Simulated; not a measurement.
# The hydrogen interstitial H_i (12-fold void) in MgAl2C2 (P-3m1) at charge 0, part 2 of 2

Aim: the structure, spin and electronic states of H_i (12-fold void) in MgAl2C2 (P-3m1) with charge 0. The model is a cell of 90 host atoms with 1 H put in.

Plane-wave PAW DFT, LDA; relaxation and single points of a defect supercell.

So far: The structure; Geometry, LDA.

### Step 3. Levels and charges at this geometry

Level of this step: plane-wave PAW DFT, LDA; single point of a neutral defect supercell on the structure relaxed with LDA.

Defect states can disperse in a cell of this size, so the energy is taken again at a 2×2×2 shifted mesh, on the relaxed structure. This run also reports how far each state near the gap is spread, and the spin density at the nuclei.

The sampling is now a 2×2×2 shifted mesh.

q0_M1.point/input.yaml

```yaml
crystal:
  checkpoint: "../q0_M1.relax.run"
  host: checkpoint
basis:
  ecutwfc: 420
  xc_grid: 2
hamiltonian:
  xc: lda
kpoints:
  mp_grid: { grid: [2, 2, 2], shift: [0.5, 0.5, 0.5] }
magnetization:
  spin_polarized: true
  initial_magnetization: 1
  spin_locking: { lock_magnetization: hard }
scf:
  occupations: { method: fermi_dirac, width: 0.01 }
  max_iter: 60
output:
  forces: true
  eigenvalues: true
  charged_corrections:
    epsilon: [7.46, 7.46, 8.63]
    static_epsilon: [15.88, 15.88, 30.78]
    defect_position: [0.666667, 0.666667, 0.25]
  eigenstates: { localisation: true }
  populations: true
  efg: {}
checkpoint:
  write: "../q0_M1.point.run"
  compress: false
  write_wavefunctions: false
  write_every: 100000
```

Run with:

```
> dft run input.yaml --threads 4 --pin off --max-ram 6594MiB --backend cpu --events-out ev --progress --plain --runs-dir out
```

Numbers of over 12 decimals in the logs are rounded to 6 here.

Output:

```text
[...]
crystal.checkpoint: the structure is that of <dir>, a `relax` run, at its step 5: its result, under lda at a charge of 0 e; 91 atoms read, 1 with a starting moment; this run starts in the magnetic order that was found there; [...]
[...]
Crystal: 91 atoms, lattice volume = 996.290 Å³
Basis set: ecut = 420 eV, 19551 PW (Γ), exchange–correlation on 144×144×160 points (8 copies of the dense FFT grid, shifted against one another)
Bands: 308, of which v1, the nominal top of the filled ones, is band 217 counted from 1 (216 counted from 0)
Symmetry: 1 space group operations
[...]
k-points: 4 of 8 (time reversal used)
[...]
Starting moments: Σ|m| = 1 μB on 1 of 91 sites
[...]
SCF iter   1: F=—  HF=-61510.974250 eV  |F-HF|=—  |Δ(HF+E_count)|=         —  Δρ=5.28e-2 (↑5.28e-2 ↓5.21e-2)  dr2=1.55e2  dr2_m=4.29e-2  M=1.000 μB ∫|m|=1.009 μB  β_m=0.30  ethr=3.10e-3  ⟨swp⟩=5.9  Hψ=9880  notcnv=0  defer=339
[...]
SCF iter  10: F=-61463.941190 eV  HF=-61463.941190 eV  |F-HF|=9.06e-9  |Δ(HF+E_count)|=   2.25e-8  Δρ=5.09e-7 (↑4.77e-7 ↓5.09e-7)  dr2=1.24e-8  dr2_m=2.97e-11  M=1.000 μB ∫|m|=1.031 μB  ethr=2.31e-11  ⟨swp⟩=15.5  Hψ=14874  notcnv=0
SCF 1 converged in 10 iterations: F = -61463.941190 eV  dr2 = 1.24e-8
[...]
SCF converged after 10 iterations
Stability checked in part: among states of this total moment the steps that led to this state did not find it unstable. No probe was made; neither looks for a lower state of another moment (fixed_total_moment; see scf.lower_state_search)
Magnetization: 1.0000 μB (217.0000 up, 216.0000 down)
Absolute magnetization: 1.0320 μB (∫|ρ↑−ρ↓|, with the PAW one-centre terms)
[...]
Per-site moments (μB) at R_I (Å): [(0.00108948, 1.011285), (0.000373899, 0.817651), (0.00037283, 0.817740), [... 88 left out ...]
Free energy (F): -61463.941190 eV
[...]
Internal energy: -61463.941190 eV  (E = F + TS)
E sigma→0 (E₀):  -61463.941190 eV
Fermi energy:    8.796407 (↑ 9.707100, ↓ 8.752237) eV
[...]
--- Forces (eV/Å), atoms counted from 1 ---
  atom   1  Mg     0.00678697     0.00916978    -0.02475956
  atom   2  Al     0.00972767    -0.00685234    -0.00246607
  [... 39 atoms left out ...]
  atom  42  Al    -0.00690378     0.00121438    -0.00912908
  atom  43  Al    -0.00457412    -0.00502516     0.01121684
  atom  44  C     -0.04139285    -0.02266258    -0.24564366
  atom  45  C      0.00473641    -0.04775871     0.23967817
  [... 6 atoms left out ...]
  atom  52  Al    -0.00271475     0.00348391    -0.01750175
  [... 2 atoms left out ...]
  atom  55  C     -0.03217117     0.01860376     0.24577998
  [... 17 atoms left out ...]
  atom  73  Al    -0.00406021     0.00006239     0.01530973
  [... 8 atoms left out ...]
  atom  82  Al     0.00363026     0.00949395    -0.00504848
  atom  83  Al    -0.00364317     0.00599190     0.00753545
  [... 7 atoms left out ...]
  atom  91  H     -0.00672119    -0.01202622     0.00110672
  max |Σ_I F_I| component: 2.95e-6 eV/Å
--- PAW observables at the nuclei: V_zz in 10²¹ V/m², potentials from the cell's mean, atoms counted from 1 ---
  [... 82 lines on atoms farther from the defect left out ...]
  atom  42  Al V_zz =    +2.640924   η = 0.0718   by run symmetry: allowed
            electrostatic potential = -1231.808277 V   contact ρ = 9982.549235 e/Å³   contact ρ_s (e/Å³): all electrons +0.210614, valence +0.209534
  atom  43  Al V_zz =    +2.625587   η = 0.0801   by run symmetry: allowed
[...]
atom  44  C  V_zz =    +0.850885   η = 0.1042   by run symmetry: allowed
[...]
atom  45  C  V_zz =    +0.852876   η = 0.0998   by run symmetry: allowed
[...]
atom  52  Al V_zz =    +2.649657   η = 0.1116   by run symmetry: allowed
[...]
atom  55  C  V_zz =    +0.855290   η = 0.1785   by run symmetry: allowed
[...]
atom  73  Al V_zz =    +2.681779   η = 0.1060   by run symmetry: allowed
[...]
atom  82  Al V_zz =    +2.654542   η = 0.0719   by run symmetry: allowed
[...]
atom  83  Al V_zz =    +2.651879   η = 0.0830   by run symmetry: allowed
[...]
atom  91  H  V_zz =    -0.217850   η = 0.0034   by run symmetry: allowed
[...]
--- Band table (eV; the first three rows and the last of 8) ---
[...]
[... further k-points left out ...]
--- Löwdin populations: 91 sites ---
  site symbol       q [e]    m [muB]
     0     Mg      8.3849     0.0002
     1     Al      2.3787     0.0017
  [... 39 atoms left out ...]
    41     Al      2.3931     0.0029
    42     Al      2.3931     0.0029
    43      C      5.3034     0.0545
    44      C      5.3035     0.0544
  [... 6 atoms left out ...]
    51     Al      2.3930     0.0029
  [... 2 atoms left out ...]
    54      C      5.3026     0.0587
  [... 17 atoms left out ...]
    72     Al      2.3933     0.0029
  [... 8 atoms left out ...]
    81     Al      2.3937     0.0029
    82     Al      2.3934     0.0029
  [... 7 atoms left out ...]
    90      H      1.0082     0.3727
  spilling = 0.009384 (of n_electrons = 433.000000)
```

Elapsed: 3.5 min, on 4 threads of Arm Neoverse V2, shared host; peak memory 5.7 GiB; 13 min of CPU time.

Reading the cycles: dr2 is the Hartree energy of the density residual (eV), the measure of convergence; HF is the Harris–Foulkes estimate of the energy, which meets the free energy F at convergence.

Under LDA at a 2×2×2 shifted mesh the largest force component on this structure is 0.25 eV/Å, so it isn't at rest in these settings.

States next to the filling edge at the first k-point, on the run's own zero (eigenstates.tsv). The participation number counts the atoms that a state is spread over, of 91; bands count from 0.

| spin | band | energy (eV) | occupation | participation | largest share on | share |
| --- | --- | --- | --- | --- | --- | --- |
| down | 210 | 7.981 | 1.00 | 58.5 | C19 | 0.02 |
| down | 211 | 8.086 | 1.00 | 57.2 | C4 | 0.02 |
| down | 212 | 8.268 | 1.00 | 55.6 | C19 | 0.02 |
| down | 213 | 8.475 | 1.00 | 55.7 | C89 | 0.03 |
| down | 214 | 8.543 | 1.00 | 48.6 | C25 | 0.03 |
| down | 215 | 8.556 | 1.00 | 49.1 | C9 | 0.03 |
| down | 216 | 9.122 | 0.00 | 10.6 | H91 | 0.28 |
| down | 217 | 10.913 | 0.00 | 85.6 | Al88 | 0.02 |
| down | 218 | 11.070 | 0.00 | 66.1 | Al78 | 0.02 |
| down | 219 | 11.199 | 0.00 | 83.9 | Al82 | 0.02 |
| down | 220 | 11.364 | 0.00 | 75.0 | Al22 | 0.02 |
| up | 211 | 8.069 | 1.00 | 54.6 | C4 | 0.03 |
| up | 212 | 8.255 | 1.00 | 53.5 | C19 | 0.03 |
| up | 213 | 8.458 | 1.00 | 54.2 | C89 | 0.03 |
| up | 214 | 8.520 | 1.00 | 45.2 | C25 | 0.04 |
| up | 215 | 8.545 | 1.00 | 44.0 | C39 | 0.04 |
| up | 216 | 8.647 | 1.00 | 14.0 | H91 | 0.23 |
| up | 217 | 10.903 | 0.00 | 85.7 | Al88 | 0.02 |
| up | 218 | 11.063 | 0.00 | 67.8 | Al78 | 0.02 |
| up | 219 | 11.190 | 0.00 | 83.9 | Al82 | 0.02 |
| up | 220 | 11.348 | 0.00 | 74.3 | Al22 | 0.02 |
| up | 221 | 11.562 | 0.00 | 83.3 | Al8 | 0.02 |

Under LDA at the first k-point of a 2×2×2 shifted mesh, the highest filled state is spin up, spread over 14 of 91 atoms, and the lowest empty one, 0.47 eV above it, is spin down, spread over 11 of 91 atoms.

Valence electrons by atom (Löwdin), nearest atoms first, with the excess over far atoms of the same element, which can also hold differences between inequivalent host sites (the log counts sites from 0):

```
atom  distance from the centre (Å)  electrons  excess
 H91                          0.02      1.008       -
Al43                          2.10      2.393   0.015
Al42                          2.10      2.393   0.015
Al52                          2.10      2.393   0.015
Al73                          2.11      2.393   0.016
Al83                          2.11      2.393   0.016
Al82                          2.11      2.394   0.016
 C44                          2.35      5.303  -0.013
```

The largest moments in the atoms' spheres: H91 0.31, C74 0.04, C55 0.04, C84 0.04, C85 0.04, C44 0.03 μB.

Contact couplings A = (2/3) μ0 ge μB gN μN ρs / (2S h), for each element's most abundant magnetic isotope:

```
atom  isotope  distance from the centre (Å)  contact spin density (e/Å³)  A (MHz)
 H91       1H                          0.02                         1.06    700.9
Al83     27Al                          2.11                        0.213     36.7
Al82     27Al                          2.11                        0.212     36.7
Al42     27Al                          2.10                        0.211     36.4
Al43     27Al                          2.10                        0.210     36.3
Al52     27Al                          2.10                        0.202     34.9
Al73     27Al                          2.11                        0.201     34.6
Al62     27Al                          3.97                       0.0880     15.2
Al23     27Al                          3.97                       0.0878     15.2
Al12     27Al                          3.96                       0.0853     14.7
```

From the caveats of place-levels on the LDA run of this state at a 2×2×2 shifted mesh, each cut to its opening words:

- charge 0 (1 μB): it set out from the moments of a save, which an earlier run chose

### Step 4. Summary of results

```json
{"charge": "0", "total moment": "1.00 μB, locked in the input", "energy gained in the first finished relaxation of this state as set up": "1.61 eV, from the start as set up", "largest displacement from the places given at the start": "0.02 Å", "neighbours of H91": "Al 2.10, Al 2.10, Al 2.10, Al 2.10, Al 2.11, Al 2.11 Å", "highest filled state at the first k-point": "spin up, spread over 14 of 91 atoms", "lowest empty state at the first k-point": "0.47 eV above it, spin down, spread over 11 of 91 atoms", "largest moment in an atom's sphere": "0.31 μB on H91"}
```

At charge 0 the cell relaxes by 1.61 eV from its start (a figure that depends in part on that start) in its first finished relaxation; after the last one (LDA) atoms stand up to 0.02 Å from the places given at the start; at the first k-point the highest filled state is spread over 14 of 91 atoms and the lowest empty one lies 0.47 eV above it. place-levels (LDA) holds charge 0 at 1 μB, and puts (+1/0) at 2.33 eV (no change of the lowest state) and (0/−1) at 0.25 eV (no change of the lowest state) above the valence top, with a gap of 1.75 eV. The energy fell by 1.610 eV from the randomly displaced start; against the sites as typed, Mg86 ends farthest off, by 0.02 Å, once the mean shift is taken out. Keep in mind: LDA makes the gap too small and tends to spread out bound carriers; force components of up to 0.25 eV/Å remain in a run at the final settings.

[Logs are printed without paths, hosts, clocks, repeated set-up lines and the standing remarks that a program may print on its own settings, such as how far it seeks lower states.]

[Hosts, paths, dates, database ids (printed as entryN), source tags and the programs' standing remarks are cut or masked in the printed files.]

[A defect's name tells the site on which it was built; relaxed atoms can leave that site.]

[For some hosts the program warned that the k-mesh of the response run may be too coarse for force constants and the static dielectric constant; such warnings are not shown here.]
